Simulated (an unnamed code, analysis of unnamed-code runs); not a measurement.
# monolayer Bi with a O adatom (hollow): binding, spin and levels, part 2 of 3

What does the O adatom (hollow) do on monolayer Bi: height, moment, energy and levels? Model: a cell of 18 host atoms with 1 O put in.

unnamed code; plane-wave PAW DFT, PBE; supercells relaxed in a periodic cell with vacuum, the primitive cell and the final single points with the Coulomb interaction cut along the normal.

So far. Step 4 (Band edges against the vacuum level): The band edges were searched for over the zone, on the density of this mesh. The valence top lies 4.16 eV and the conduction bottom 3.59 eV below the vacuum level: a gap of 0.57 eV.

### Step 5. Relaxing the neutral defect

Level of this step: plane-wave PAW DFT, PBE, fully periodic cell with vacuum; relaxation of a defect in a monolayer at fixed charge, a uniform background where charged (unnamed code).

Atoms start from random displacements, so no symmetry is imposed. The relaxation runs in a plain periodic cell, 21 Å high against 35 Å with the cut-off, with 19 Å between the perfect sheet and its image; that is cheaper, but a defect with a dipole feels the field of its images there. Several total moments are run in turn (0 without spin polarisation, the others held), because an open shell can settle in more than one spin state.

q0.relax_smeared/input.yaml reads:

```yaml
crystal:
  lattice:
    - [13.02824018, 0.0, 0.0]
    - [-6.51412009, 11.28278696, 0.0]
    - [0.0, 0.0, 21.0]
  atoms:
    - { symbol: Bi, position: [0.0, 0.33333333, 0.54105402] }
    - { symbol: Bi, position: [0.22222222, 0.11111111, 0.45894598] }
    - { symbol: Bi, position: [0.0, 0.66666667, 0.54105402] }
    - { symbol: Bi, position: [0.22222222, 0.44444444, 0.45894598] }
    - { symbol: Bi, position: [0.0, 1.0, 0.54105402] }
    - { symbol: Bi, position: [0.22222222, 0.77777778, 0.45894598] }
    - { symbol: Bi, position: [0.33333333, 0.33333333, 0.54105402] }
    - { symbol: Bi, position: [0.55555556, 0.11111111, 0.45894598] }
    - { symbol: Bi, position: [0.33333333, 0.66666667, 0.54105402] }
    - { symbol: Bi, position: [0.55555556, 0.44444444, 0.45894598] }
    - { symbol: Bi, position: [0.33333333, 1.0, 0.54105402] }
    - { symbol: Bi, position: [0.55555556, 0.77777778, 0.45894598] }
    - { symbol: Bi, position: [0.66666667, 0.33333333, 0.54105402] }
    - { symbol: Bi, position: [0.88888889, 0.11111111, 0.45894598] }
    - { symbol: Bi, position: [0.66666667, 0.66666667, 0.54105402] }
    - { symbol: Bi, position: [0.88888889, 0.44444444, 0.45894598] }
    - { symbol: Bi, position: [0.66666667, 1.0, 0.54105402] }
    - { symbol: Bi, position: [0.88888889, 0.77777778, 0.45894598] }
    - { symbol: O, position: [0.777778, 0.555556, 0.58740333] }
basis:
  ecutwfc: 420
  xc_grid: 2
hamiltonian:
  xc: pbe
kpoints:
  mp_grid: { grid: [2, 2, 1] }
scf:
  occupations: { method: fermi_dirac, width: 0.01 }
  max_iter: 60
output:
  forces: true
relax:
  f_tol: 0.03
  max_steps: 80
  random_displacement: { amplitude: 0.05, seed: 450 }
```

Run with:

```bash
$ dft run input.yaml --threads 4 --pin off --max-ram 10362MiB --backend cpu --events-out ev --progress --plain --runs-dir out
```

Numbers of over 12 decimals in the logs are rounded to 6 here.

Output:

```text
[...]
Crystal: 19 atoms, lattice volume = 3086.892 Å³
Basis set: ecut = 420 eV, 60323 PW (Γ), exchange–correlation on 180×180×288 points (8 copies of the dense FFT grid, shifted against one another)
Bands: 166, of which v1, the nominal top of the filled ones, is band 138 counted from 1 (137 counted from 0)
Symmetry: 1 space group operations
k-points: 4
[...]
SCF iter   1: F=—  HF=-223699.666740 eV  |F-HF|=—  |Δ(HF+E_count)|=         —  Δρ=2.75e-3  dr2=4.73e-1  ethr=1.77e-3  ⟨swp⟩=7.0  Hψ=2648  notcnv=0
[...]
SCF iter  10: F=-223699.616103 eV  HF=-223699.616102 eV  |F-HF|=1.04e-6  |Δ(HF+E_count)|=   1.71e-5  Δρ=7.03e-6  dr2=2.77e-6  ethr=8.15e-9  ⟨swp⟩=4.0  Hψ=1963  notcnv=0
SCF 1 converged in 10 iterations: F = -223699.616103 eV  dr2 = 2.77e-6
[...]
relax step   1: F+E_penalty+E_count = -223699.61610257 eV  Δ(F+E_penalty+E_count) = +0.000e0 eV  max|allowed force component| = 1.475e0 eV/Å  Δτ_max = 0.0000 Å  (10 SCF iters, dr2 threshold 2.25e-5 eV, accepted)
[...]
relax step   2: F+E_penalty+E_count = -223700.72433377 eV  Δ(F+E_penalty+E_count) = -1.108e0 eV  max|allowed force component| = 1.080e0 eV/Å  Δτ_max = 0.1938 Å  (6 SCF iters, dr2 threshold 1.00e-4 eV, accepted)
relax step   3: F+E_penalty+E_count = -223701.03699295 eV  Δ(F+E_penalty+E_count) = -3.127e-1 eV  max|allowed force component| = 4.253e-1 eV/Å  Δτ_max = 0.1949 Å  (8 SCF iters, dr2 threshold 7.29e-5 eV, accepted)
relax step   4: F+E_penalty+E_count = -223701.12326228 eV  Δ(F+E_penalty+E_count) = -8.627e-2 eV  max|allowed force component| = 1.803e-1 eV/Å  Δτ_max = 0.1461 Å  (7 SCF iters, dr2 threshold 2.81e-5 eV, accepted)
relax step   5: F+E_penalty+E_count = -223701.17620475 eV  Δ(F+E_penalty+E_count) = -5.294e-2 eV  max|allowed force component| = 1.907e-1 eV/Å  Δτ_max = 0.2000 Å  (7 SCF iters, dr2 threshold 5.04e-6 eV, accepted)
relax step   6: F+E_penalty+E_count = -223701.20319388 eV  Δ(F+E_penalty+E_count) = -2.699e-2 eV  max|allowed force component| = 1.119e-1 eV/Å  Δτ_max = 0.1695 Å  (9 SCF iters, dr2 threshold 6.54e-6 eV, accepted)
relax step   7: F+E_penalty+E_count = -223701.20776014 eV  Δ(F+E_penalty+E_count) = -4.566e-3 eV  max|allowed force component| = 9.425e-2 eV/Å  Δτ_max = 0.0667 Å  (10 SCF iters, dr2 threshold 4.31e-6 eV, accepted)
relax step   8: F+E_penalty+E_count = -223701.22604150 eV  Δ(F+E_penalty+E_count) = -1.828e-2 eV  max|allowed force component| = 2.536e-1 eV/Å  Δτ_max = 0.0531 Å  (10 SCF iters, dr2 threshold 3.06e-6 eV, accepted)
relax step   9: F+E_penalty+E_count = -223701.32983099 eV  Δ(F+E_penalty+E_count) = -1.038e-1 eV  max|allowed force component| = 4.736e-1 eV/Å  Δτ_max = 0.1656 Å  (7 SCF iters, dr2 threshold 4.56e-5 eV, accepted)
relax step  10: F+E_penalty+E_count = -223701.36395869 eV  Δ(F+E_penalty+E_count) = -3.413e-2 eV  max|allowed force component| = 4.563e-1 eV/Å  Δτ_max = 0.1958 Å  (6 SCF iters, dr2 threshold 1.00e-4 eV, accepted)
relax step  11: F+E_penalty+E_count = -223701.46188295 eV  Δ(F+E_penalty+E_count) = -9.792e-2 eV  max|allowed force component| = 2.070e-1 eV/Å  Δτ_max = 0.1273 Å  (6 SCF iters, dr2 threshold 1.00e-4 eV, accepted)
relax step  12: F+E_penalty+E_count = -223701.51206004 eV  Δ(F+E_penalty+E_count) = -5.018e-2 eV  max|allowed force component| = 1.496e-1 eV/Å  Δτ_max = 0.1686 Å  (8 SCF iters, dr2 threshold 8.81e-6 eV, accepted)
relax step  13: F+E_penalty+E_count = -223701.53140884 eV  Δ(F+E_penalty+E_count) = -1.935e-2 eV  max|allowed force component| = 3.820e-2 eV/Å  Δτ_max = 0.1381 Å  (8 SCF iters, dr2 threshold 4.60e-6 eV, accepted)
relax step  14: F+E_penalty+E_count = -223701.51458512 eV  Δ(F+E_penalty+E_count) = +1.682e-2 eV  max|allowed force component| = 3.022e-1 eV/Å  Δτ_max = 0.0972 Å  (10 SCF iters, rejected (line search))
relax step  15: F+E_penalty+E_count = -223701.53537223 eV  Δ(F+E_penalty+E_count) = -3.963e-3 eV  max|allowed force component| = 1.608e-2 eV/Å  Δτ_max = 0.0486 Å  (10 SCF iters, accepted)
relax step  16: F+E_penalty+E_count = -223701.53677249 eV  Δ(F+E_penalty+E_count) = -1.400e-3 eV  max|allowed force component| = 3.558e-2 eV/Å  Δτ_max = 0.0779 Å  (9 SCF iters, accepted)
relax step  17: F+E_penalty+E_count = -223701.53249284 eV  Δ(F+E_penalty+E_count) = +4.280e-3 eV  max|allowed force component| = 8.808e-2 eV/Å  Δτ_max = 0.0383 Å  (9 SCF iters, rejected (line search))
[...]
relax step  18: F+E_penalty+E_count = -223701.53717358 eV  Δ(F+E_penalty+E_count) = -4.011e-4 eV  max|allowed force component| = 5.807e-3 eV/Å  Δτ_max = 0.0191 Å  (9 SCF iters, accepted)
SCF converged after 9 iterations
Free energy (F): -223701.537174 eV
[...]
Internal energy: -223701.537174 eV  (E = F + TS)
E sigma→0 (E₀):  -223701.537174 eV
Fermi energy:    -1.058069 eV
[...]
--- Forces (eV/Å), atoms counted from 1 ---
  atom   1  Bi    -0.00132860     0.00076707     0.00023645
  atom   2  Bi     0.00134727     0.00103732     0.00069295
  atom   3  Bi     0.00254731    -0.00026955    -0.00265586
  atom   4  Bi    -0.00128835    -0.00050204    -0.00099949
  atom   5  Bi     0.00048118     0.00031330    -0.00234437
  atom   6  Bi    -0.00143092     0.00110629    -0.00061587
  atom   7  Bi    -0.00083569    -0.00023212    -0.00240444
  atom   8  Bi     0.00002972    -0.00045995     0.00192629
  atom   9  Bi     0.00084756    -0.00084777     0.00108610
  atom  10  Bi    -0.00025764    -0.00153936     0.00082807
  atom  11  Bi    -0.00052222     0.00136408     0.00324355
  atom  12  Bi    -0.00191688     0.00205936    -0.00482301
  atom  13  Bi     0.00135857    -0.00580645    -0.00329884
  atom  14  Bi    -0.00048783     0.00040840     0.00109572
  atom  15  Bi    -0.00119976     0.00160320     0.00256244
  atom  16  Bi    -0.00081066    -0.00085431     0.00369661
  atom  17  Bi     0.00155962     0.00050786     0.00031486
  atom  18  Bi     0.00028164    -0.00115600     0.00102226
  atom  19  O      0.00163645     0.00251329     0.00045474
  max |Σ_I F_I| component: 1.81e-5 eV/Å
--- Relaxed structure (18 steps of the walk, 16 accepted, 0 SCFs on fresh bases) ---
  F+E_penalty+E_count = -223701.53717358 eV   max|allowed force component| = 5.807e-3 eV/Å
  atoms:
    - { symbol: Bi, position: [-0.001876, 0.331218, 0.535131] }
    - { symbol: Bi, position: [0.217875, 0.118996, 0.465918] }
    - { symbol: Bi, position: [-0.038507, 0.633838, 0.551309] }
    - { symbol: Bi, position: [0.221670, 0.451414, 0.453860] }
    - { symbol: Bi, position: [-0.009350, 0.996729, 0.543893] }
    - { symbol: Bi, position: [0.276156, 0.829011, 0.451091] }
    - { symbol: Bi, position: [0.331538, 0.347959, 0.542586] }
    - { symbol: Bi, position: [0.515939, 0.064344, 0.448763] }
    - { symbol: Bi, position: [0.343991, 0.678695, 0.533414] }
    - { symbol: Bi, position: [0.553845, 0.440269, 0.461086] }
    - { symbol: Bi, position: [0.333103, 1.017217, 0.551194] }
    - { symbol: Bi, position: [0.565391, 0.767744, 0.452793] }
    - { symbol: Bi, position: [0.684343, 0.362924, 0.553388] }
    - { symbol: Bi, position: [0.887547, 0.106544, 0.454846] }
    - { symbol: Bi, position: [0.672374, 0.661154, 0.543511] }
    - { symbol: Bi, position: [0.879570, 0.433319, 0.452789] }
    - { symbol: Bi, position: [0.658689, 0.989855, 0.532877] }
    - { symbol: Bi, position: [0.893787, 0.775338, 0.461044] }
    - { symbol: O, position: [0.788427, 0.538038, 0.594086] }
```

Run time: 7.6 min. Hardware: 4 threads of Arm Neoverse V2, shared host; peak memory 8.5 GiB.

In the next tables energies count from the displaced start, and moves from the positions in the input.

The steps of the relaxation:

```csv
step,energy less that of the first step (eV),largest force component (eV/Å)
1,0.0000,1.4751
2,-1.1082,1.0798
3,-1.4209,0.4253
4,-1.5072,0.1803
5,-1.5601,0.1907
6,-1.5871,0.1119
7,-1.5917,0.0943
8,-1.6099,0.2536
9,-1.7137,0.4736
10,-1.7479,0.4563
11,-1.8458,0.2070
12,-1.8960,0.1496
13,-1.9153,0.0382
14,-1.8985,0.3022
15,-1.9193,0.0161
16,-1.9207,0.0356
17,-1.9164,0.0881
18,-1.9211,0.0058
```

Relaxation steps 14, 17 were tried and not accepted.

The atoms that moved most (Å, from the sites as typed, ahead of the random displacement, the mean shift of all atoms taken out):

```csv
atom,dx,dy,dz,length
Bi6,0.367,0.585,-0.161,0.709
Bi8,-0.213,-0.521,-0.210,0.601
Bi3,-0.289,-0.364,0.220,0.514
Bi13,0.036,0.340,0.263,0.432
O19,0.251,-0.191,0.145,0.347
Bi11,-0.117,0.201,0.217,0.318
Bi12,0.192,-0.107,-0.125,0.253
Bi9,0.059,0.142,-0.156,0.219
```

The relaxed structure:

```xyz
19
Lattice="13.0282 0.0000 0.0000 -6.5141 11.2828 0.0000 0.0000 0.0000 21.0000" Properties=species:S:1:pos:R:3
Bi   -2.1820    3.7371   11.2378
Bi    2.0634    1.3426    9.7843
Bi   -4.6306    7.1515   11.5775
Bi   -0.0526    5.0932    9.5311
Bi   -6.6146   11.2459   11.4218
Bi   -1.8024    9.3536    9.4729
Bi    2.0527    3.9259   11.3943
Bi    6.3026    0.7260    9.4240
Bi    0.0605    7.6576   11.2017
Bi    4.3477    4.9675    9.6828
Bi   -2.2865   11.4770   11.5751
Bi    2.3649    8.6623    9.5086
Bi    6.5516    4.0948   11.6211
Bi   10.8691    1.2021    9.5518
Bi    4.4530    7.4597   11.4137
Bi    8.6366    4.8890    9.5086
Bi    2.1335   11.1683   11.1904
Bi    6.5938    8.7480    9.6819
O     6.7670    6.0706   12.4758
```

All neutral relaxations:

```csv
moment (μB),filling,outcome,structures computed,largest displacement from the input (Å),added thickness (Å),time
0,smeared,converged,18,0.71,1.33,7.6 min
2,smeared,timeout,8,-,-,11 min
```

With the common shift of the atoms taken out, the largest displacement is 0.71 Å, and the sheet with its defect is 1.33 Å thicker than the perfect one.

The adatom ends 0.85 Å above the sheet's highest atom, with Bi3 at 2.15 Å, Bi13 at 2.16 Å, Bi15 at 2.90 Å and Bi16 at 3.70 Å nearest.

(Continued in part 3 of 3.)

[Logs are printed without paths, hosts, clocks, repeated set-up lines and the standing remarks that a program may print on its own settings, such as how far it seeks lower states.]

[Hosts, paths, dates, database ids (printed as entryN), source tags and the programs' standing remarks are cut or masked in the printed files.]

[Maps of the electrostatic potential energy from the unnamed code leave out the sawtooth potential of an applied field or a dipole correction, so their vacuum need not be flat.]
